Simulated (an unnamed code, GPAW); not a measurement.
**Accuracy in the optics of Te2Mo (model structure)**

Aim: to see which settings the spectrum of Te2Mo (model structure) depends on. The structure is a model built here, which may or may not match a known phase. The cell is first relaxed with the unnamed code.

Calculated with GPAW 26.7.0; DFT, LDA, plane-wave PAW (GPAW data sets), scalar-relativistic, RPA, optical limit.

Report form: the programs' logs are mostly left out.

### 1. Starting point

The cell holds 3 atoms: 2 Te and 1 Mo. Its edges and angles: a = 3.594 Å, b = 3.594 Å, c = 30.959 Å, α = 90.0°, β = 90.0°, γ = 120.0°. All Se replaced by Te in a single layer of MoSe2. Vacuum lies along c. The height across the vacuum is the one that the program set for its solve, not the one typed.

### 2. Relaxation

Spectra hang on bond lengths, so the cell is first brought to its minimum.

This step: DFT, LDA, plane-wave PAW, default files, scalar-relativistic, relaxation (unnamed code).

The input, input.yaml:

```yaml
crystal:
  lattice:
    - [3.5941655863, -2.9e-09, 0.0]
    - [-1.7970827907, 3.1126387046, 0.0]
    - [0.0, 0.0, 19.30763106]
  atoms:
    - { symbol: Te, position: [0.3333333333, 0.6666666667, 0.59274755] }
    - { symbol: Te, position: [0.3333333333, 0.6666666667, 0.40734783] }
    - { symbol: Mo, position: [0.0, 0.0, 0.50004769] }
  periodic: [true, true, false]
kpoints:
  mp_grid: { grid: [7, 7, 1] }
scf:
  occupations: { method: fermi_dirac, width: 0.05 }
hamiltonian:
  xc: lda
output:
  forces: true
  stress: true
  write_density: true
  write_potential: true
  elf: true
  volumetric_format: npy
relax:
  f_tol: 0.02
  max_steps: 50
  cell: {}
```

On the command line:

```
$ dft run input.yaml --threads 1 --pin off --max-ram 4096MiB --backend cpu --events-out ev --progress --plain --runs-dir out
```

Wall time 47 s (1 thread of Arm Neoverse V2, shared host); peak memory 0.43 GiB.

With the open boundary the program solves in a cell lengthened to 31.0 Å along the normal; volumes below are of that cell.

Step by step:

```tsv
step	energy less that of the first step (eV)	largest force component (eV/Å)	volume (Å³)
1	0.0000	0.5774	346.35
2	0.0311	1.6156	319.43
3	-0.0974	0.1802	333.11
4	-0.1190	0.0446	319.52
5	-0.1204	0.0262	322.54
6	-0.1204	0.0027	322.28
7*	-0.1193	0.0026	322.28
```

Relaxation steps marked * repeat the geometry before them on a plane-wave basis chosen anew for their cell, so energy and pressure can jump there. Relaxation step 2 was tried and not accepted.

The run keeps the 12 symmetry operations that it works with, so distortions that break them were not tested.

```tsv
cell as run	before	after	change
a (Å)	3.594	3.467	-3.5 %
b (Å)	3.594	3.467	-3.5 %
```

Final coordinates:

```xyz
3
Lattice="3.4670 0.0000 0.0000 -1.7335 3.0025 0.0000 0.0000 0.0000 30.9593" Properties=species:S:1:pos:R:3
Te    0.0000    2.0017   11.4496
Te    0.0000    2.0017    7.8598
Mo    0.0000    0.0000    9.6547
```

The relaxation ends with a largest force component of 0.0026 eV/Å.

### 3. Ground state

The self-consistent density comes first; it also tells whether there is a gap, which decides the occupations and the need for a Drude term.

This step: DFT, LDA, plane-wave PAW (GPAW data sets), scalar-relativistic, ground state (GPAW 26.7.0).

The cell differs from the one that the last finished run ended in (c 30.959 → 19.308 Å).

The input, gs.py:

```python
from ase import Atoms
from ase.dft.bandgap import bandgap
from gpaw import GPAW, PW, FermiDirac

atoms = Atoms(['Te', 'Te', 'Mo'],
              cell=[[3.466992351270, -0.000000002814, 0.000000000000],
                    [-1.733496173198, 3.002503452333, 0.000000000000],
                    [0.000000000000, 0.000000000000, 19.307631060000]],
              scaled_positions=[[0.333333333333, 0.666666666667, 0.592962583900],
                                [0.333333333333, 0.666666666667, 0.407037416100],
                                [0.000000000000, 0.000000000000, 0.500000000000]],
              pbc=[True, True, False])
atoms.calc = GPAW(mode=PW(400), xc='LDA', kpts={'size': (7, 7, 1), 'gamma': True},
                  occupations=FermiDirac(0.05), maxiter=150, txt='gs.txt')
print('energy (eV)', atoms.get_potential_energy())
print('Fermi level (eV)', atoms.calc.get_fermi_level())
print('valence electrons', atoms.calc.get_number_of_electrons())
print('gap (eV)', bandgap(atoms.calc, output=None)[0])
print('direct gap (eV)', bandgap(atoms.calc, direct=True, output=None)[0])
atoms.calc.write('gs.gpw')
```

On the command line:

```
$ OMP_NUM_THREADS=1 python gs.py
```

This step gave:

- energy: -21.02 eV
- Fermi energy: 0.2265 eV
- gap on the k-mesh: 1.532 eV
- direct gap on the mesh: 1.538 eV
- electrons: 26

There is a gap, 1.53 eV on this mesh (points off the mesh can give less), so no carriers' term is needed.

### 4. Bands for the response

The response needs many more empty bands than the density does.

This step: DFT, LDA, plane-wave PAW (GPAW data sets), scalar-relativistic, bands at fixed density (GPAW 26.7.0).

The input, nscf.py:

```python
from ase.dft.bandgap import bandgap
from gpaw import GPAW, FermiDirac

calc = GPAW('gs.gpw').fixed_density(kpts={'size': (24, 24, 1), 'gamma': True}, nbands=54, convergence={'bands': 48},
                                    occupations=FermiDirac(0.001), txt='nscf.txt')
print('gap (eV)', bandgap(calc, output=None)[0])
print('direct gap (eV)', bandgap(calc, direct=True, output=None)[0])
print('top band over the Fermi level (eV)', min(calc.get_eigenvalues(kpt=k)[47] for k in range(len(calc.get_ibz_k_points()))) - calc.get_fermi_level())
calc.write('full.gpw', mode='all')
```

On the command line:

```
$ OMP_NUM_THREADS=1 python nscf.py
```

Numbers from this step:

```
gap on the k-mesh      : 1.227 eV
direct gap on the mesh : 1.227 eV
```

### 5. Dielectric function, RPA

Local fields let the induced charge screen the field inside the cell, which as a rule lowers ε, most along directions where the density is uneven.

This step: DFT, LDA, plane-wave PAW (GPAW data sets), scalar-relativistic, RPA, optical limit (GPAW 26.7.0).

The input, df.py:

```python
from gpaw.response.df import DielectricFunction

df = DielectricFunction('full.gpw', frequencies={'type': 'nonlinear', 'domega0': 0.03, 'omega2': 8},
                        ecut=80,
                        eta=0.15,
                        nbands=48,
                        truncation='2D',
                        txt='df.txt')
for direction in ['x', 'z']:
    df.get_polarizability(xc='RPA', direction=direction, filename=f'df_{direction}.csv')
```

On the command line:

```
$ OMP_NUM_THREADS=1 python df.py
```

This step gave:

| Property | Result |
| --- | --- |
| static polarisability along x | 9.064 Å |
| strongest absorbance peak | 3.442 eV |
| peak absorbance | 19.01 % |

The absorbance of the free sheet, E ∥ x has structure finer than the step of the table below, so its rows give means over 0.5 eV, whole bins alone (the curve runs from 0 to 15.0 eV). Peaks (eV: height): 1.88: 12.3, 3.43: 19.0, 5.08: 18.5, 8.64: 15.1.

Values under the direct gap are tails of Lorentzian lines. Table of absorbance of the free sheet, E ∥ x by photon energy; means over each step:

photon energy (eV), absorbance of the free sheet, E ∥ x (%) and a bar:
```
      0.5        0.1 
      1.0        0.7 #
      1.5        4.7 #######
      2.0       10.5 #################
      2.5       10.7 #################
      3.0       17.0 ###########################
      3.5       18.6 ##############################
      4.0       15.1 ########################
      4.5       15.4 #########################
      5.0       17.6 ############################
      5.5       13.4 ######################
      6.0        8.5 ##############
      6.5        8.1 #############
      7.0        8.0 #############
      7.5        7.5 ############
      8.0       10.7 #################
      8.5       13.9 ######################
      9.0       14.8 ########################
      9.5       12.7 ####################
     10.0       11.0 ##################
     10.5        8.7 ##############
     11.0        7.5 ############
     11.5        7.8 ############
     12.0        6.6 ###########
     12.5        6.9 ###########
     13.0        6.4 ##########
     13.5        6.0 ##########
     14.0        5.4 #########
     14.5        4.6 #######
```

### 6. Scissors of 0.5 eV

The gap is opened by hand; the transitions move up and the static response falls.

Changes to df.py since step 5:

```diff
@@ -7,4 +7,5 @@
                         truncation='2D',
+                        eshift=0.5,
                         txt='df.txt')
-for direction in ['x', 'z']:
+for direction in ['x']:
     df.get_polarizability(xc='RPA', direction=direction, filename=f'df_{direction}.csv')
```

On the command line:

```
$ OMP_NUM_THREADS=1 python df.py
```

This step gave:

| Item | Value |
| --- | --- |
| static polarisability along x | 7.768 Å |
| strongest absorbance peak | 3.940 eV |
| peak absorbance | 21.22 % |

The absorbance of the free sheet has structure finer than the step of the table below, so its rows give means over 0.5 eV, whole bins alone (the curve runs from 0 to 15.0 eV). Peaks (eV: height): base run 1.88: 12.3, 3.43: 19.0, 5.08: 18.5, 8.64: 15.1; scissors of 0.5 eV 2.36: 15.0, 3.94: 21.2, 5.56: 20.0, 9.15: 15.8.

The runs together. The absorbance of the free sheet by photon energy; means over each step:

```tsv
photon energy (eV)	base run (%)	scissors of 0.5 eV (%)
0.5	0.0908	0.0435
1.0	0.727	0.219
1.5	4.66	1.11
2.0	10.5	6.09
2.5	10.7	12.9
3.0	17.0	12.6
3.5	18.6	19.3
4.0	15.1	20.7
4.5	15.4	16.7
5.0	17.6	16.9
5.5	13.4	19.0
6.0	8.49	14.5
6.5	8.09	9.17
7.0	8.00	8.69
7.5	7.50	8.55
8.0	10.7	7.99
8.5	13.9	11.3
9.0	14.8	14.7
9.5	12.7	15.5
10.0	11.0	13.3
10.5	8.70	11.6
11.0	7.51	9.10
11.5	7.76	7.86
12.0	6.65	8.09
12.5	6.94	6.93
13.0	6.40	7.22
13.5	5.97	6.65
14.0	5.37	6.21
14.5	4.60	5.57
```

The static polarisability goes from 9.06 to 7.77 Å and the strongest peak goes from 3.44 to 3.94 eV.

### 7. Tetrahedron sum

Another way to do the sum over the zone.

Changes to df.py since step 6:

```diff
@@ -7,3 +7,3 @@
                         truncation='2D',
-                        eshift=0.5,
+                        integrationmode='tetrahedron integration',
                         txt='df.txt')
```

On the command line:

```
$ OMP_NUM_THREADS=1 python df.py
```

The run ended with an error.

### 8. Broadening, 0.3 eV

Only the lines' width or shape changes, not the transitions.

Changes to df.py since step 7:

```diff
@@ -4,6 +4,5 @@
                         ecut=80,
-                        eta=0.15,
+                        eta=0.3,
                         nbands=48,
                         truncation='2D',
-                        integrationmode='tetrahedron integration',
                         txt='df.txt')
```

On the command line:

```
$ OMP_NUM_THREADS=1 python df.py
```

Read-outs, printed or worked out from the files:

| Item | Value |
| --- | --- |
| static polarisability along x | 8.970 Å |
| strongest absorbance peak | 3.465 eV |
| peak absorbance | 17.31 % |

The absorbance of the free sheet has structure finer than the step of the table below, so its rows give means over 0.5 eV, whole bins alone (the curve runs from 0 to 15.0 eV). Peaks (eV: height): base run 1.88: 12.3, 3.43: 19.0, 5.08: 18.5, 8.64: 15.1; broadening, 0.3 eV 3.47: 17.3, 8.83: 14.1.

The runs together. Table of absorbance of the free sheet by photon energy; means over each step:

```tsv
photon energy (eV)	base run (%)	broadening, 0.3 eV (%)
0.5	0.0908	0.171
1.0	0.727	1.07
1.5	4.66	4.58
2.0	10.5	9.07
2.5	10.7	10.8
3.0	17.0	15.4
3.5	18.6	17.1
4.0	15.1	15.3
4.5	15.4	15.2
5.0	17.6	16.3
5.5	13.4	13.4
6.0	8.49	9.58
6.5	8.09	8.69
7.0	8.00	8.40
7.5	7.50	8.39
8.0	10.7	10.7
8.5	13.9	13.2
9.0	14.8	13.9
9.5	12.7	12.5
10.0	11.0	10.9
10.5	8.70	9.02
11.0	7.51	7.96
11.5	7.76	7.73
12.0	6.65	7.01
12.5	6.94	6.93
13.0	6.40	6.50
13.5	5.97	6.05
14.0	5.37	5.48
14.5	4.60	4.85
```

The static polarisability goes from 9.06 to 8.97 Å and the strongest peak goes from 3.44 to 3.46 eV.

### 9. Result

Missteps, static runs and runs along another axis are left out of this table.

The series side by side:

```tsv
no.	run	static polarisability along x (Å)	strongest absorbance peak (eV)
1	dielectric function, RPA	9.064	3.442
2	scissors of 0.5 eV	7.768	3.940
3	broadening, 0.3 eV	8.970	3.465
```

### 10. Outcome

| Property | Result |
| --- | --- |
| static polarisability along x | 9.06 Å |
| strongest absorbance peak | 3.44 eV |
| peak absorbance | 19.0 % |

**Reading.** The static polarisability moves most in “scissors of 0.5 eV” (-14 %) and “broadening, 0.3 eV” (-1 %). In the base run the highest peak of the absorbance is 19.0 % of normally incident light, at 3.44 eV (E ∥ x, up to 15 eV). Across the runs of step 9 the static polarisability along x runs from 7.77 Å (scissors of 0.5 eV) to 9.06 Å (dielectric function, RPA). Excitons and phonon-assisted transitions are missing; LDA gaps are as a rule too small, which pulls the onset down and the polarisability up. Spin-orbit coupling is left out although heavy atoms are present. The sum runs over mesh points, so small or evenly spaced maxima can still be ripples of the mesh. GPAW gives the polarisability directly, with the Coulomb interaction cut off across the sheet. In this version of GPAW the matrix elements of the optical limit are incomplete, which can lower ε − 1 by up to a tenth where first-row anions or d states rule, and shift it by more in d metals. Besides steps told in other documents, this task had 1 step that the program refused or didn't finish; those not told in a step above aren't shown.

[Machine, clock and banner lines and Python warnings are left out of the logs.]

[Logs are printed without paths, hosts, clocks, repeated set-up lines and the standing remarks that a program may print on its own settings, such as how far it seeks lower states.]

[Hosts, paths, dates, database ids (printed as entryN), source tags and the programs' standing remarks are cut or masked in the printed files.]
